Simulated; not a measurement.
### A frame of liquid (Cs,Rb)F from 1100 K, run at 300 K (78 atoms): a short ab initio trajectory

The cell holds 78 atoms: 20 Cs, 19 Rb and 39 F. Cell: a = 13.773 Å, b = 13.773 Å, c = 13.773 Å, α = 90.0°, β = 90.0°, γ = 90.0°. 78 atoms (20 Cs, 19 Rb, 39 F) placed at random at 3.13 g/cm^3, melted at 1600 K for 10 ps at fixed volume with the Lennard-Jones and Coulomb ion parameters for SPC/E (Joung and Cheatham, J. Phys. Chem. B 112, 9020 (2008)), full charges. Snapshot at the end of a hold of 15 ps at 1100 K and zero pressure.

* method: Kohn-Sham DFT, PBE, PAW (set soft_2), plane waves
* program: unnamed code
* settings of one run: cutoff 420 eV, 1×1×1 k-mesh, Gaussian occupations, smearing width 0.025 eV
* cost: 2 runs, 7 min in all on 4 threads of AMD EPYC 9R45, shared host (the runs of this entry)
* notes: One k-point samples the zone, so gaps and level spacings can miss the band edges. The program’s warnings: xc potential rough in thin density. The run spans 0.09 ps, too short for its means to be equilibrium values. Between filled and empty levels lie 3.49 eV (at Γ alone); a semilocal functional tends to put such gaps too low. In a disordered cell it changes from sample to sample and from frame to frame. The pressure of a single frame lacks the kinetic term, about 0.16 GPa here. Only the Γ point is sampled, in a cell whose shortest periodic width is 14 Å. The levels lack spin–orbit coupling, which is large for the heavy elements here.
* mean temperature, second half: 395 K
* temperature swing, second half: 15.28 K
* slope of the conserved energy against time, by least squares: 0.0012 meV/atom/ps
* free energy per atom: -2655.1984 eV/atom
* pressure: -0.5386 GPa
* r.m.s. force component: 0.2586 eV/Å
* spacing of highest filled and lowest empty level: 3.492 eV
* wall time of the 2 DFT runs: 7 min

Over the second half of 88 fs the temperature averages 395 K, rising from about 382 to 419 K (means over the first and last quarter of that half). The conserved energy stays within 0.0042 meV/atom, peak to peak. The mean temperature of 395 K lies well off the 300 K of the input, so the thermostat hasn't yet brought the run to equilibrium.

[Hosts, paths, dates, database ids (printed as entryN), source tags and the programs' standing remarks are cut or masked in the printed files.]
